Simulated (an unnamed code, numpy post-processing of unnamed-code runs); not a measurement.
# Pisarenko plot of p-type SrC₂ at 300 K: slope, density-of-states mass and the Seebeck coefficient at heavy doping

## Problem

A plot of the Seebeck coefficient against the logarithm of the carrier density, the Pisarenko plot, is a common way to obtain a band mass from transport data. It is also tempting to extend its straight line to the heavy dopings at which thermoelectric materials are used. Tetragonal SrC₂, a salt of Sr²⁺ ions and C₂²⁻ dumbbells, serves here as a test of both uses.

The Seebeck coefficient $S$ of hole-doped SrC₂ was computed from the Boltzmann equation with a constant relaxation time, on bands from density-functional theory (PBEsol, scalar-relativistic, plane waves, PAW). Starting structures of one or more of these runs were taken from the Crystallography Open Database. The bands are kept rigid, every dopant gives one hole, and $|S|$ is the mean of the diagonal of the tensor.

Four dopings are used for the fit. The lightest is in the table below; at $1\times10^{19}$, $3\times10^{19}$ and $1\times10^{20}$ cm⁻³ the computed $|S|$ is 509.9, 415.8 and 314.0 µV/K. Two heavier dopings are withheld.

| quantity | symbol | value | unit | origin |
| --- | --- | --- | --- | --- |
| temperature | $T$ | 300 | K | setting of the series |
| first withheld doping | $n_1^*$ | 3.0×10²⁰ | cm⁻³ | setting of the series |
| second withheld doping | $n_2^*$ | 1.0×10²¹ | cm⁻³ | setting of the series |
| ∣S∣ at the lightest fitted doping, 3×10¹⁸ cm⁻³ | $∣S_0∣$ | 613.4 | µV/K | computed [1] |

[1] Computed: unnamed-code runs, post-processed, DFT PBEsol, scalar-relativistic, plane waves, PAW.

Constants: $k_B$ = 8.6173×10⁻⁵ eV/K; $m_0$ = 9.1094×10⁻³¹ kg; $h$ = 6.6261×10⁻³⁴ J s; $k_B$ = 1.3806×10⁻²³ J/K.

(a) Find the slope of $|S|$ against $\ln n$ and compare it with the value expected far from degeneracy.

(b) Find the density-of-states mass.

(c) Predict $|S|$ at the two withheld dopings, from the fitted line and from the first degeneracy correction.

(d) At the heavier of the two, evaluate the parabolic band without expansion and use it to separate the effect of degeneracy from that of the band's shape.

## Solution

### From the Boltzmann equation to a straight line

Let $E$ be the hole energy measured from the band edge into the band, and $\mu$ the Fermi level on the same scale. Then

$$|S|=\frac{1}{eT}\,\frac{\int\sigma(E)\,(E-\mu)\,(-\partial f/\partial E)\,dE}{\int\sigma(E)\,(-\partial f/\partial E)\,dE}.$$

For a parabolic band the density of states goes as $E^{1/2}$ and the squared velocity as $E$. With a constant relaxation time, $\sigma(E)\propto E^{3/2}$. Integration by parts gives, with $\eta=\mu/k_BT$,

$$|S|=\frac{k_B}{e}\left[\frac53\frac{F_{3/2}(\eta)}{F_{1/2}(\eta)}-\eta\right],\qquad F_j(\eta)=\int_0^\infty\frac{t^j\,dt}{e^{t-\eta}+1}.$$

The density fixes $\eta$ through

$$x=\frac nN=\frac{2}{\sqrt\pi}F_{1/2}(\eta),\qquad N=2\left(\frac{2\pi m_dk_BT}{h^2}\right)^{3/2}.$$

Far from degeneracy $\eta=\ln x$ and the ratio of integrals is 3/2, so that

$$|S|=\frac{k_B}{e}\left(\frac52-\ln\frac nN\right).$$

The slope against $\ln n$ is $-k_B/e$ whatever the mass; the mass sets only the height of the line. To the next order in $x$, $\eta=\ln x+x/\sqrt8$ and the first term in the bracket becomes $\frac52(1+x/2^{5/2})$. Hence

$$|S|=\frac{k_B}{e}\left[\frac52-\ln x+c\,x\right],\qquad c=\frac{5}{2^{7/2}}-\frac1{\sqrt8}=0.0884.$$

### (a) The slope

The least-squares line needs the following sums, with $X=\ln(n/10^{18}\ \text{cm}^{-3})$.

Fitted rows, X = ln(n/10¹⁸ cm⁻³); u = X less its mean, w = |S| less its mean; the sums of the last two columns are S_xx and S_xy (computed: unnamed-code runs, post-processed, DFT PBEsol, scalar-relativistic, plane waves, PAW):

| n (cm⁻³) | X | ∣S∣ (µV/K) | u | w | u² | u·w |
| --- | --- | --- | --- | --- | --- | --- |
| 3×10¹⁸ | 1.099 | 613.4 | −1.7530 | 150.13 | 3.0730 | −263.18 |
| 1×10¹⁹ | 2.303 | 509.9 | −0.5490 | 46.63 | 0.3014 | −25.60 |
| 3×10¹⁹ | 3.401 | 415.8 | 0.5490 | −47.47 | 0.3014 | −26.06 |
| 1×10²⁰ | 4.605 | 314.0 | 1.7530 | −149.27 | 3.0730 | −261.67 |
| sum | 11.408 | 1853.1 |  |  | 6.7488 | −576.51 |
| mean | 2.8520 | 463.27 |  |  |  |  |

$$b=\frac{S_{xy}}{S_{xx}}=\frac{-576.51}{6.7488}=-85.42\ \text{µV/K}$$

$$a=\bar Y-b\bar X=463.27+85.42\times2.8520=706.89\ \text{µV/K}$$

Residuals of the line, |S| less (intercept + slope × X) (arithmetic):

| X | ∣S∣ | line | residual |
| --- | --- | --- | --- |
| 1.099 | 613.4 | 613.01 | 0.39 |
| 2.303 | 509.9 | 510.17 | −0.27 |
| 3.401 | 415.8 | 416.38 | −0.58 |
| 4.605 | 314.0 | 313.53 | 0.47 |

The root of the summed squared residuals over $4-2=2$ is $s\approx0.6$ µV/K. The residuals are positive at both ends and negative between, so they show a slight upward curvature rather than random scatter.

The expected size of the slope is

$$\frac{k_B}{e}=8.6173\times10^{-5}\ \text{V/K}\times10^6=86.17\ \text{µV/K}.$$

The fitted slope is smaller by 0.75 µV/K. The corrected formula accounts for this: its slope is $-(k_B/e)(1-cx)$, which is about 3 % shallower at the heaviest fitted doping and hardly changed at the lightest. An average near 1 % follows. Two lighter members of the series, not used in the fit, confirm the limit.

Further members of the series, neither fitted nor withheld (lighter or heavier dopings) (computed: unnamed-code runs, post-processed, DFT PBEsol, scalar-relativistic, plane waves, PAW):

| n (cm⁻³) | ∣S∣ (µV/K) |
| --- | --- |
| 1×10¹⁷ | 906.5 |
| 1×10¹⁸ | 708.1 |

They lie a factor of ten apart in $n$. The difference of their $|S|$, $906.5-708.1$ in µV/K, divided by $\ln10$ is $k_B/e$ within the rounding.

### (b) The mass

Because the curvature tilts the fitted line and so lowers its intercept, $N$ is better taken from the lightest fitted doping, with the slope held at its theoretical value:

$$N=n\,e^{\,e|S_0|/k_B-5/2}=3\times10^{18}\,\exp\!\left(\frac{613.4}{86.17}-2.5\right)=3.04\times10^{20}\ \text{cm}^{-3}.$$

Solving the definition of $N$ for the mass, with $N=3.04\times10^{26}$ m⁻³, gives

$$m_d=\frac{h^2}{2\pi k_BT}\left(\frac N2\right)^{2/3}=\frac{(6.6261\times10^{-34})^2\,(1.52\times10^{26})^{2/3}}{2\pi\times1.3806\times10^{-23}\times300}\ \text{kg}=5.27\,m_0.$$

This mass counts the states of all valleys and bands near the edge together; it is not the inertia of one hole. The same recipe applied to each fitted row gives the next table, in which $N$ was not rounded on the way.

Mass that the same recipe gives from each fitted row (a rise at the heaviest rows holds the degeneracy that the recipe omits) (arithmetic):

| n (cm⁻³) | m_d (m₀) |
| --- | --- |
| 3×10¹⁸ | 5.28 |
| 1×10¹⁹ | 5.29 |
| 3×10¹⁹ | 5.31 |
| 1×10²⁰ | 5.39 |

The rise has the size of the omitted term $cx$, which enters the mass as a factor $e^{2cx/3}$, about 2 % at the last row.

### (c) The withheld dopings

At $n_1^*=3.0\times10^{20}$ cm⁻³ the fitted line gives

$$|S_1|_{\rm line}=706.89-85.42\,\ln300=219.7\ \text{µV/K}.$$

With $n_1^*/N=0.9868$, the corrected form gives

$$|S_1|_{\rm corr}=86.17\,(2.5+0.01325+0.08724)=224.1\ \text{µV/K}.$$

At $n_2^*=1.0\times10^{21}$ cm⁻³, $x_2=n_2^*/N=3.29$, and

$$|S_2|_{\rm line}=706.89-85.42\,\ln1000=117\ \text{µV/K},$$

$$|S_2|_{\rm corr}=86.17\,(2.5-\ln3.29+0.0884\times3.29)=138\ \text{µV/K}.$$

### (d) The parabolic band without expansion

Since $x_2$ is not small, the expansion needs a check. The equation $(2/\sqrt\pi)F_{1/2}(\eta)=3.29$ is solved by bisection between 2 and 3. Substituting $t=y^2$ makes the integrand smooth, and the trapezoidal rule with steps of 0.25 up to $y=5$ suffices. The root is $\eta_2=2.31$, so the Fermi level lies inside the band.

Fermi integrals at that η (arithmetic):

| j | F_j(η) |
| --- | --- |
| 1/2 | 2.922 |
| 3/2 | 6.797 |

$$|S_2|_{\rm par}=86.17\left(\frac53\times\frac{6.797}{2.922}-2.31\right)=135\ \text{µV/K}$$

| step | symbol | value | unit |
| --- | --- | --- | --- |
| slope | $b$ | −85.42 | µV/K |
| intercept, ∣S∣ at 10¹⁸ cm⁻³ on the line | $a$ | 706.89 | µV/K |
| scatter about the line | $s$ | 0.62 | µV/K |
| k_B/e | $k_B/e$ | 86.17 | µV/K |
| effective density of states from that row, where the limit law holds best | $N$ | 3.04×10²⁰ | cm⁻³ |
| density-of-states mass, all valleys together | $m_d$ | 5.27 | m₀ |
| predicted ∣S∣ at the first withheld doping, fitted line | $∣S_1∣_{\rm line}$ | 219.7 | µV/K |
| the same with the degeneracy term | $∣S_1∣_{\rm corr}$ | 224.1 | µV/K |
| n/N at the second withheld doping | $x_2$ | 3.29 | – |
| predicted ∣S∣ there, fitted line | $∣S_2∣_{\rm line}$ | 117 | µV/K |
| the same with the degeneracy term | $∣S_2∣_{\rm corr}$ | 138 | µV/K |
| reduced Fermi level of a parabolic band there | $\eta_2$ | 2.31 | – |
| ∣S∣ of a parabolic band with the full integrals | $∣S_2∣_{\rm par}$ | 135 | µV/K |

## Comparison with the full band structure

The references are computed values at the same level and with the same constant relaxation time. They test the parabolic band and the expansion, not the agreement with a real sample.

| quantity | by hand | reference | unit | hand value less reference |
| --- | --- | --- | --- | --- |
| ∣S∣ at 3×10²⁰ cm⁻³, fitted line | 219.7 | 224.6 (a) | µV/K | −4.9 (−2.2 %) |
| the same, with the degeneracy term | 224.1 | 224.6 (a) | µV/K | −0.50 (−0.2 %) |
| ∣S∣ at 1×10²¹ cm⁻³, fitted line | 117 | 139 (a) | µV/K | −22.0 (−15.8 %) |
| the same, with the degeneracy term | 138 | 139 (a) | µV/K | −1.0 (−0.7 %) |
| the same, parabolic band with the full integrals | 135 | 139 (a) | µV/K | −4.0 (−2.9 %) |
| size of the slope: k_B/e against the fitted one | 86.17 | 85.42 (b) | µV/K | +0.75 (+0.9 %) |
| density-of-states mass, against the value from the integrated density of states at 300 K | 5.27 | 5.11 (c) | m₀ | +0.16 (+3.1 %) |

(a) Full calculation of the withheld doping, by unnamed-code runs, post-processed, DFT PBEsol, scalar-relativistic, plane waves, PAW.

(b) The fit above.

(c) Full calculation, as in [1].

At the first withheld doping, the degeneracy term removes 4.4 of the line's 4.9 µV/K deficit. At the second, the line is 22 µV/K too low. Going to the full parabolic band recovers 18 of these, so degeneracy is the main cause.

The corrected form misses by only 1 µV/K there, but this rests on cancelling errors. Cutting off the expansion raises the result by 3 µV/K above the full parabolic value, which is itself 4 µV/K below the reference.

That last deficit belongs to the band structure. Its sign is that of a $\sigma(E)$ rising faster than $E^{3/2}$, or of a density of states rising faster than $E^{1/2}$, which keeps the Fermi level lower at a given doping. The mass supports the first of these: to reconcile 5.27 with the counted 5.11 $m_0$, the mean transport energy must exceed $\frac52k_BT$ by $\frac32\ln(5.27/5.11)$, or about 0.05, in units of $k_BT$.

Neither simple form may be carried much further. The line reaches zero at a finite doping, which a parabolic band never does. The corrected form has a minimum at $x=1/c$, about 11, and then rises without physical reason.

## What limits the accuracy

The mass rests on $|S_0|$ through $m_d\propto e^{2e|S_0|/3k_B}$: an error of 1 µV/K changes it by about 0.8 %. Conversely, if the PBEsol bands give a mass wrong by 10 %, a reasonable allowance, $|S|$ far from degeneracy shifts by $\frac32(k_B/e)\times0.1$, about 13 µV/K.

For a real sample the constant relaxation time is the weaker input. If $\tau\propto E^r$, the constant 5/2 becomes $5/2+r$: 2 for acoustic phonons and 4 for ionised impurities. The line then moves down by about 43 µV/K or up by about 130 µV/K, with its slope unchanged. Reading a measured $|S|$ with 5/2 where acoustic phonons dominate would make the mass too small by a factor $e^{-1/3}$, about 0.7. The slope therefore cannot reveal a wrong mass; the scattering mechanism has to be known separately.

Wall times in the study that this comes from, which may hold more runs than are used here (unnamed code, PBEsol, SrC2, 3 atoms, k-mesh 10×10×10, cutoff 420 eV), all on 2 threads of AMD EPYC 7R43 (Zen 3), shared host:

| run | dense mesh | wall time |
| --- | --- | --- |
| relaxation of atoms | – | 9 s |
| SCF, dense-mesh levels and bands, from a saved state | 16×16×16 | 6.1 s |
